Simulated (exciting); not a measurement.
## Core excitons at the I L₃ edge of CsI

Aim: the I L₃ absorption edge of CsI with the electron–hole interaction treated explicitly, and what each term of the kernel does.

Method: X-ray absorption, core-level Bethe-Salpeter equation, exchange and statically screened direct term, Tamm-Dancoff, all-electron LAPW+lo LDA, in exciting sodium.

## 1. The starting structure

It takes space group Fm-3m (No. 225, cubic). The conventional cell has a = 7.810 Å, b = 7.810 Å, c = 7.810 Å, α = 90.00°, β = 90.00°, γ = 90.00°. Cs has 6 I at 3.91 Å nearest. Nearest to I lie 6 Cs at 3.91 Å. Farther neighbours and most contacts between anions are not listed.

As a file:

```cif
data_structure
_symmetry_space_group_name_H-M 'Fm-3m'
_symmetry_Int_Tables_number 225
_cell_length_a 7.8102
_cell_length_b 7.8102
_cell_length_c 7.8102
_cell_angle_alpha 90.000
_cell_angle_beta 90.000
_cell_angle_gamma 90.000
_cell_volume 476.41
loop_
_atom_site_label
_atom_site_type_symbol
_atom_site_symmetry_multiplicity
_atom_site_Wyckoff_symbol
_atom_site_fract_x
_atom_site_fract_y
_atom_site_fract_z
_atom_site_occupancy
Cs1 Cs 4 a 0.00000 0.00000 0.00000 1
I1 I 4 b 0.50000 0.00000 0.00000 1
```

Differences between curves are given as r.m.s. difference over r.m.s. height.

## 2. The self-consistent potential

The species files are the program's own, with muffin-tin radii set in the input.

input.xml reads:

```
<input>
  <title>CsI</title>
  <structure speciespath="." autormt="false" epslat="1.0e-5">
    <crystal>
      <basevect>0.0000000000 7.3795340593 7.3795340593</basevect>
      <basevect>7.3795340593 0.0000000000 7.3795340593</basevect>
      <basevect>7.3795340593 7.3795340593 0.0000000000</basevect>
    </crystal>
    <species speciesfile="Cs.xml" rmt="2.464">
      <atom coord="0.0000000000 0.0000000000 0.0000000000"/>
    </species>
    <species speciesfile="I.xml" rmt="2.300">
      <atom coord="0.5000000000 0.5000000000 0.5000000000"/>
    </species>
  </structure>
  <groundstate do="fromscratch" xctype="LDA_PW" ngridk="3 3 3" rgkmax="7" gmaxvr="14" nempty="8" swidth="0.001" maxscl="100" epsengy="1e-5"/>
</input>
```

The run is started by

```bash
OMP_NUM_THREADS=1 mpirun -n 4 exciting
```

Numbers of over 12 decimals in the logs are rounded to 6 here.

Log:

```text
EXCITING SODIUM started
********************************************************************************
* Ground-state run starting from atomic densities                              *
********************************************************************************
+ Starting initialization                                                      +
[... lattice and species ...]
 Spin treatment                             :    spin-unpolarised
 Number of Bravais lattice symmetries       :      48
[...]
+ Self-consistent loop stopped                                                 +
 STATE.OUT is written
********************************************************************************
* Groundstate module stopped                                                   *
********************************************************************************
 Total time spent (seconds)                 :       112.59
- CAUTION! Warnings have been written in file WARNING.OUT !                    -
| EXCITING SODIUM stopped                                                      =
[key lines of the parts left out:]
Total energy                               :    -14897.60373223
Fermi energy                               :         0.06707186
```

It took 1.9 min on 4 MPI ranks of Intel Xeon at 2.50GHz (Skylake/Cascade Lake), shared host.

The warnings file holds hints only, no warning.

The mesh shows a gap of 3.54 eV. Core levels (Dirac, from the valence top):

```csv
atom,level,energy (eV)
I,2s1/2,-5078.6
I,2p1/2,-4766.9
I,2p3/2,-4468.5
I,3s1/2,-1018.4
I,3p1/2,-889.3
I,3p3/2,-833.1
I,3d3/2,-604.8
I,3d5/2,-593.0
I,4s1/2,-172.2
I,4p1/2,-127.1
I,4p3/2,-116.1
```

## 3. A richer basis for the empty states

Each species file gets more local orbitals, built from u and its energy derivative at 0.15 Ha and u at 0.9 Ha.

input.xml is that of step 2.

SPECIES.xml, added lines reads:

```
<lo l="L">  <!-- L = 0, 1, 2, and 3 from Cs on -->
  <wf matchingOrder="0" trialEnergy="0.1500" searchE="false"/>
  <wf matchingOrder="1" trialEnergy="0.1500" searchE="false"/>
  <wf matchingOrder="0" trialEnergy="0.9000" searchE="false"/>
</lo>
```

The run is started by

```bash
OMP_NUM_THREADS=1 mpirun -n 4 exciting
```

Log:

```text
EXCITING SODIUM started
********************************************************************************
* Ground-state run starting from atomic densities                              *
********************************************************************************
+ Starting initialization                                                      +
[... lattice and species ...]
 Spin treatment                             :    spin-unpolarised
 Number of Bravais lattice symmetries       :      48
[...]
+ Self-consistent loop stopped                                                 +
 STATE.OUT is written
********************************************************************************
* Groundstate module stopped                                                   *
********************************************************************************
 Total time spent (seconds)                 :        78.43
- CAUTION! Warnings have been written in file WARNING.OUT !                    -
| EXCITING SODIUM stopped                                                      =
[key lines of the parts left out:]
Total energy                               :    -14897.60428715
Fermi energy                               :         0.06729104
```

Wall time 81 s (4 MPI ranks).

Against the first ground state the total energy moves by -8 meV an atom and the gap by 0.00 eV.

## 4. Screening, kernels and BSE for I atom 2

The absorber has 6 Cs at 3.91 Å (octahedral, site symmetry m-3m).

Edit input.xml of step 3 so:

```diff
@@ -15,3 +15,19 @@
   </structure>
-  <groundstate do="fromscratch" xctype="LDA_PW" ngridk="3 3 3" rgkmax="7" gmaxvr="14" nempty="8" swidth="0.001" maxscl="100" epsengy="1e-5"/>
+  <groundstate do="skip" xctype="LDA_PW" ngridk="3 3 3" rgkmax="7" gmaxvr="14" nempty="8" swidth="0.001" maxscl="100" epsengy="1e-5"/>
+  <xs xstype="BSE" ngridk="3 3 3" ngridq="3 3 3" vkloff="0.097 0.273 0.493" rgkmax="7" nempty="56" gqmax="3" lmaxapwwf="5" lmaxemat="3" broad="0.05659" tevout="true">
+    <energywindow intv="163.902 165.519" points="439"/>
+    <screening screentype="full" nempty="85"/>
+    <BSE xas="true" xasspecies="2" xasatom="1" xasedge="L3" bsetype="singlet" nstlxas="1 52"/>
+    <qpointset>
+      <qpoint>0 0 0</qpoint>
+    </qpointset>
+    <plan>
+      <doonly task="xsgeneigvec"/>
+      <doonly task="writepmatxs"/>
+      <doonly task="scrgeneigvec"/>
+      <doonly task="scrwritepmat"/>
+      <doonly task="screen"/>
+      <doonly task="scrcoulint"/>
+    </plan>
+  </xs>
 </input>
```

input.xml for the exchange start (cutoff and plan only) reads:

```
  gqmax="2"
  <plan>
    <doonly task="exccoulint"/>
  </plan>
```

input.xml for the last start (plan only) reads:

```
  <plan>
    <doonly task="bse"/>
  </plan>
```

The run is started by

```bash
OMP_NUM_THREADS=1 mpirun -n 4 exciting
OMP_NUM_THREADS=1 mpirun -n 4 exciting
OMP_NUM_THREADS=4 exciting
```

Log:

```text
| EXCITING SODIUM started for task xsgeneigvec ( 301)                          =
One-shot GS runs for BSE calculations
One-shot GS runs for k+qmt/2 grids
Info(xsgeneigvec): Generating eigenvectors for Q-point      1
Info(xsgeneigvec): Generation of eigenvectors finished
| EXCITING SODIUM started for task writepmatxs ( 320)                          =
Info(writepmatxs): Momentum matrix elements finished
| EXCITING SODIUM started for task scrgeneigvec ( 401)                         =
One-shot GS runs for BSE calculations
One-shot GS runs for k+qmt/2 grids
[...]
Info(setup_bse_block): Setting up RR part of hamiltonian
Info(setup_bse_block): Singlet spin state
Info(bse): Diagonalizing RR Hamiltonian (TDA)
Info(bse): Invoking Lapack routine ZHEEVR
      5616 eigen solutions found in the interval:
         i1=       1 i2=    5616
Info(bse): Writing excition energies and oscillator strengths to text file.
Info(makespectrum_dist): Making spectrum using formula for coupling with time reversed AR basis.
Info(makespectrum_dist): Using formalism for vanishing momentum transfer.
Info(writederived): Writing quantities derived from the macroscopic dielectric function.
Info(bselauncher): Spectrum finished for iqmt=  1
Info(bselauncher): All done for BSE type singlet
```

It took 51 min on 4 MPI ranks.

Wall time by task: xsgeneigvec 21 s, writepmatxs 34 s, scrgeneigvec 12 s, scrwritepmat 8.1 s, screen 2.7 min, scrcoulint 16 min, exccoulint 23 min, bse 8.5 min.

The I L₃ spectrum of I atom 2 (energy from the Kohn–Sham onset, core level to the lowest empty state found on the meshes used, 4472.00 eV; the ground-state mesh sets it, and the shifted mesh has its lowest transition 0.40 eV above it; Im ε scaled to the maximum of the singlet run; cut below the end of the band set):

```csv
E (eV),Im ε
-12.0,0.03
-11.5,0.03
-11.0,0.03
-10.5,0.04
-10.0,0.04
-9.5,0.04
-9.0,0.04
-8.5,0.05
-8.0,0.05
-7.5,0.06
-7.0,0.06
-6.5,0.07
-6.0,0.08
-5.5,0.08
-5.0,0.10
-4.5,0.11
-4.0,0.13
-3.5,0.15
-3.0,0.18
-2.5,0.22
-2.0,0.28
-1.5,0.36
-1.0,0.46
-0.5,0.56
0.0,0.65
0.5,0.72
1.0,0.75
1.5,0.75
2.0,0.74
2.5,0.75
3.0,0.79
3.5,0.85
4.0,0.91
4.5,0.97
5.0,0.99
5.5,1.00
6.0,0.97
6.5,0.93
7.0,0.89
7.5,0.88
8.0,0.88
8.5,0.89
9.0,0.90
9.5,0.93
10.0,0.96
10.5,0.98
11.0,0.97
11.5,0.92
12.0,0.86
12.5,0.82
13.0,0.80
13.5,0.80
14.0,0.81
14.5,0.82
15.0,0.83
15.5,0.81
16.0,0.77
16.5,0.72
17.0,0.67
17.5,0.63
18.0,0.59
18.5,0.57
19.0,0.57
19.5,0.56
20.0,0.56
20.5,0.56
21.0,0.55
```

Maxima (height): 5.3 eV (1.00), 10.6 eV (0.99) and 14.9 eV (0.83).

The Hamiltonian has 5616 rows. The lowest groups of eigenvalues and the brightest ones, on the scale above (the program counts from the shifted mesh's onset, 0.40 eV higher). Core spinors bring spin-forbidden partners, so dark means forbidden by spin or by symmetry, and the shifted mesh splits states that symmetry would keep together:

```csv
energy (eV),states within 10 meV,relative strength
-0.970,4,0.38
-0.371,4,0.50
-0.294,4,0.59
-0.279,8,0.71
0.023,4,0.035
0.100,4,0.036
0.602,4,0.53
9.947,8,0.38
10.728,8,1.00
11.076,4,0.40
```

## 5. Independent particles

Edit input.xml of step 4 so:

```diff
@@ -19,3 +19,3 @@
     <screening screentype="full" nempty="85"/>
-    <BSE xas="true" xasspecies="2" xasatom="1" xasedge="L3" bsetype="singlet" nstlxas="1 52"/>
+    <BSE xas="true" xasspecies="2" xasatom="1" xasedge="L3" bsetype="IP" nstlxas="1 52"/>
     <qpointset>
@@ -24,8 +24,3 @@
     <plan>
-      <doonly task="xsgeneigvec"/>
-      <doonly task="writepmatxs"/>
-      <doonly task="scrgeneigvec"/>
-      <doonly task="scrwritepmat"/>
-      <doonly task="screen"/>
-      <doonly task="scrcoulint"/>
+      <doonly task="bse"/>
     </plan>
```

The run is started by

```bash
OMP_NUM_THREADS=4 exciting
```

Log:

```text
| EXCITING SODIUM started for task bse ( 445)                                  =
Info(bselauncher): Init time:    3.597144
Info(bselauncher): Setting up and diagonalizing BSE Hamiltonian.
Info(bselauncher): Using momentum transfer vectors from list :   1 to  1
Info(bselauncher): Distributing qmt-points over   1 processes.
Info(bselauncher): BSE type: IP
Info(bselauncher): Momentum transfer list index: iqmt=  1
Info(bselauncher): Momentum transfer: vqmtl=   0.000   0.000   0.000
Info(bse): Inspecting occupations...
Info(setranges_modxs): Number of non-reduced k-points:       27
[...]
highest unoccupied state:  70
  Opening gap with a scissor of:      0.000/H      0.000/eV
Info(select_transitions): Number of participating transitions:    5616
Info(bse): Selecting transitions...
Info(bse):bsegap (eV):  4472.400830
Info(bse): IP requested, nothing much to do
Info(bse): Writing excition energies and oscillator strengths to text file.
Info(makespectrum_dist): Making spectrum using formula for coupling with time reversed AR basis.
Info(makespectrum_dist): Using formalism for vanishing momentum transfer.
Info(writederived): Writing quantities derived from the macroscopic dielectric function.
Info(bselauncher): Spectrum finished for iqmt=  1
Info(bselauncher): All done for BSE type IP
```

The job ended after 6 s (4 threads).

Maxima (height): 12.8 eV (0.99) and 16.7 eV (1.00). The spectrum differs from the singlet run by 40 % r.m.s. Moving the earlier curve by +5.4 eV leaves 12 %. The highest maximum lies at 16.7 eV (1.00), against 5.3 eV (1.00).

## 6. Exchange alone

Edit input.xml of step 5 so:

```diff
@@ -19,3 +19,3 @@
     <screening screentype="full" nempty="85"/>
-    <BSE xas="true" xasspecies="2" xasatom="1" xasedge="L3" bsetype="IP" nstlxas="1 52"/>
+    <BSE xas="true" xasspecies="2" xasatom="1" xasedge="L3" bsetype="RPA" nstlxas="1 52"/>
     <qpointset>
```

The run is started by

```bash
OMP_NUM_THREADS=4 exciting
```

Log:

```text
| EXCITING SODIUM started for task bse ( 445)                                  =
Info(bselauncher): Init time:    3.841788
Info(bselauncher): Setting up and diagonalizing BSE Hamiltonian.
Info(bselauncher): Using momentum transfer vectors from list :   1 to  1
Info(bselauncher): Distributing qmt-points over   1 processes.
Info(bselauncher): BSE type: RPA
Info(bselauncher): Momentum transfer list index: iqmt=  1
Info(bselauncher): Momentum transfer: vqmtl=   0.000   0.000   0.000
Info(bse): Inspecting occupations...
Info(setranges_modxs): Number of non-reduced k-points:       27
[...]
Info(setup_bse_block): Setting up RR part of hamiltonian
Info(setup_bse_block): Using RPA approximation
Info(bse): Diagonalizing RR Hamiltonian (TDA)
Info(bse): Invoking Lapack routine ZHEEVR
      5616 eigen solutions found in the interval:
         i1=       1 i2=    5616
Info(bse): Writing excition energies and oscillator strengths to text file.
Info(makespectrum_dist): Making spectrum using formula for coupling with time reversed AR basis.
Info(makespectrum_dist): Using formalism for vanishing momentum transfer.
Info(writederived): Writing quantities derived from the macroscopic dielectric function.
Info(bselauncher): Spectrum finished for iqmt=  1
Info(bselauncher): All done for BSE type RPA
```

It took 9.3 min on 4 threads.

Maxima (height): 12.8 eV (0.99) and 16.7 eV (1.00). The spectrum is that of the independent-particle run within 1 %.

## 7. Direct term alone

Edit input.xml of step 6 so:

```diff
@@ -19,3 +19,3 @@
     <screening screentype="full" nempty="85"/>
-    <BSE xas="true" xasspecies="2" xasatom="1" xasedge="L3" bsetype="RPA" nstlxas="1 52"/>
+    <BSE xas="true" xasspecies="2" xasatom="1" xasedge="L3" bsetype="triplet" nstlxas="1 52"/>
     <qpointset>
```

The run is started by

```bash
OMP_NUM_THREADS=4 exciting
```

Log:

```text
| EXCITING SODIUM started for task bse ( 445)                                  =
Info(bselauncher): Init time:    3.510579
Info(bselauncher): Setting up and diagonalizing BSE Hamiltonian.
Info(bselauncher): Using momentum transfer vectors from list :   1 to  1
Info(bselauncher): Distributing qmt-points over   1 processes.
Info(bselauncher): BSE type: triplet
Info(bselauncher): Momentum transfer list index: iqmt=  1
Info(bselauncher): Momentum transfer: vqmtl=   0.000   0.000   0.000
Info(bse): Inspecting occupations...
[...]
Info(setup_bse_block): Setting up RR part of hamiltonian
Info(setup_bse_block): Triplet spin state
Info(bse): Diagonalizing RR Hamiltonian (TDA)
Info(bse): Invoking Lapack routine ZHEEVR
      5616 eigen solutions found in the interval:
         i1=       1 i2=    5616
Info(bse): Writing excition energies and oscillator strengths to text file.
Info(makespectrum_dist): Making spectrum using formula for coupling with time reversed AR basis.
Info(makespectrum_dist): Using formalism for vanishing momentum transfer.
Info(writederived): Writing quantities derived from the macroscopic dielectric function.
Info(bselauncher): Spectrum finished for iqmt=  1
Info(bselauncher): All done for BSE type triplet
```

It took 7.6 min on 4 threads.

Maxima (height): 5.3 eV (1.00), 10.6 eV (0.99) and 14.9 eV (0.83). The spectrum is that of the singlet run within 1 %.

## 8. Another input

In this try the input is made faulty on purpose, to show what that does.

Edit input.xml of step 7 so:

```diff
@@ -18,4 +18,4 @@
     <energywindow intv="163.902 165.519" points="439"/>
-    <screening screentype="full" nempty="85"/>
-    <BSE xas="true" xasspecies="2" xasatom="1" xasedge="L3" bsetype="triplet" nstlxas="1 52"/>
+    <screening screentype="full" nempty="8"/>
+    <BSE xas="true" xasspecies="2" xasatom="1" xasedge="L3" bsetype="singlet" nstlxas="1 52"/>
     <qpointset>
@@ -24,3 +24,6 @@
     <plan>
-      <doonly task="bse"/>
+      <doonly task="scrgeneigvec"/>
+      <doonly task="scrwritepmat"/>
+      <doonly task="screen"/>
+      <doonly task="scrcoulint"/>
     </plan>
```

input.xml for the last start (plan only) reads:

```
  <plan>
    <doonly task="bse"/>
  </plan>
```

The run is started by

```bash
OMP_NUM_THREADS=1 mpirun -n 4 exciting
OMP_NUM_THREADS=4 exciting
```

Log:

```text
| EXCITING SODIUM started for task scrgeneigvec ( 401)                         =
One-shot GS runs for BSE calculations
One-shot GS runs for k+qmt/2 grids
Info(xsgeneigvec): Generating eigenvectors for Q-point      1
Using screening GS parameters.
Info(xsgeneigvec): Generation of eigenvectors finished
| EXCITING SODIUM started for task scrwritepmat ( 420)                         =
Info(writepmatxs): Momentum matrix elements finished
Info(scrwritepmat): Momentum matrix elements for screening finished
| EXCITING SODIUM started for task screen ( 430)                               =
[...]
Info(setup_bse_block): Setting up RR part of hamiltonian
Info(setup_bse_block): Singlet spin state
Info(bse): Diagonalizing RR Hamiltonian (TDA)
Info(bse): Invoking Lapack routine ZHEEVR
      5616 eigen solutions found in the interval:
         i1=       1 i2=    5616
Info(bse): Writing excition energies and oscillator strengths to text file.
Info(makespectrum_dist): Making spectrum using formula for coupling with time reversed AR basis.
Info(makespectrum_dist): Using formalism for vanishing momentum transfer.
Info(writederived): Writing quantities derived from the macroscopic dielectric function.
Info(bselauncher): Spectrum finished for iqmt=  1
Info(bselauncher): All done for BSE type singlet
```

Elapsed: 26 min, on 4 MPI ranks.

Wall time by task: scrgeneigvec 15 s, scrwritepmat 7.2 s, screen 41 s, scrcoulint 16 min, bse 8.9 min.

The input has a fault: far too few empty states in the screening. Against the singlet run the r.m.s. difference is 6 %. The highest maximum lies at 5.0 eV (1.06), against 5.3 eV (1.00). The first bright state moves from -0.97 to -1.08 eV. Too few states underscreen, so the attraction is too strong.

```csv
E (eV),first run,this run
-12.0,0.03,0.03
-11.0,0.03,0.03
-10.0,0.04,0.04
-9.0,0.04,0.05
-8.0,0.05,0.05
-7.0,0.06,0.06
-6.0,0.08,0.08
-5.0,0.10,0.10
-4.0,0.13,0.14
-3.0,0.18,0.20
-2.0,0.28,0.31
-1.0,0.46,0.50
0.0,0.65,0.71
1.0,0.75,0.81
2.0,0.74,0.81
3.0,0.79,0.86
4.0,0.91,1.00
5.0,0.99,1.06
6.0,0.97,1.01
7.0,0.89,0.92
8.0,0.88,0.90
9.0,0.90,0.92
10.0,0.96,0.97
11.0,0.97,0.95
12.0,0.86,0.82
13.0,0.80,0.77
14.0,0.81,0.78
15.0,0.83,0.79
16.0,0.77,0.72
17.0,0.67,0.62
18.0,0.59,0.55
19.0,0.57,0.53
20.0,0.56,0.52
21.0,0.55,0.51
```

## 9. Ground state with other settings

In this try the input is made faulty on purpose, to show what that does.

input.xml reads:

```
<input>
  <title>CsI</title>
  <structure speciespath="." autormt="false" epslat="1.0e-5">
    <crystal>
      <basevect>0.0000000000 7.3795340593 7.3795340593</basevect>
      <basevect>7.3795340593 0.0000000000 7.3795340593</basevect>
      <basevect>7.3795340593 7.3795340593 0.0000000000</basevect>
    </crystal>
    <species speciesfile="Cs.xml" rmt="2.464">
      <atom coord="0.0000000000 0.0000000000 0.0000000000"/>
    </species>
    <species speciesfile="I.xml" rmt="2.300">
      <atom coord="0.5000000000 0.5000000000 0.5000000000"/>
    </species>
  </structure>
  <groundstate do="fromscratch" xctype="LDA_PW" ngridk="3 3 3" rgkmax="4.5" gmaxvr="14" nempty="8" swidth="0.001" maxscl="100" epsengy="1e-5"/>
</input>
```

SPECIES.xml, added lines is that of step 3.

The run is started by

```bash
OMP_NUM_THREADS=1 mpirun -n 4 exciting
```

Log:

```text
EXCITING SODIUM started
********************************************************************************
* Ground-state run starting from atomic densities                              *
********************************************************************************
+ Starting initialization                                                      +
[... lattice and species ...]
 Spin treatment                             :    spin-unpolarised
 Number of Bravais lattice symmetries       :      48
[...]
+ Self-consistent loop stopped                                                 +
 STATE.OUT is written
********************************************************************************
* Groundstate module stopped                                                   *
********************************************************************************
 Total time spent (seconds)                 :        72.56
- CAUTION! Warnings have been written in file WARNING.OUT !                    -
| EXCITING SODIUM stopped                                                      =
[key lines of the parts left out:]
Total energy                               :    -14897.35615323
Fermi energy                               :         0.05354969
```

The job ended after 75 s (4 MPI ranks).

Against the second ground state the total energy moves by 3376 meV an atom and the gap by 0.03 eV.

(Part 1 of 2 ends here.)

[Banner, clock and machine lines of the logs are left out without a mark of their own.]

[Logs are printed without paths, hosts, clocks, repeated set-up lines and the standing remarks that a program may print on its own settings, such as how far it seeks lower states.]

[Hosts, paths, dates, database ids (printed as entryN), source tags and the programs' standing remarks are cut or masked in the printed files.]
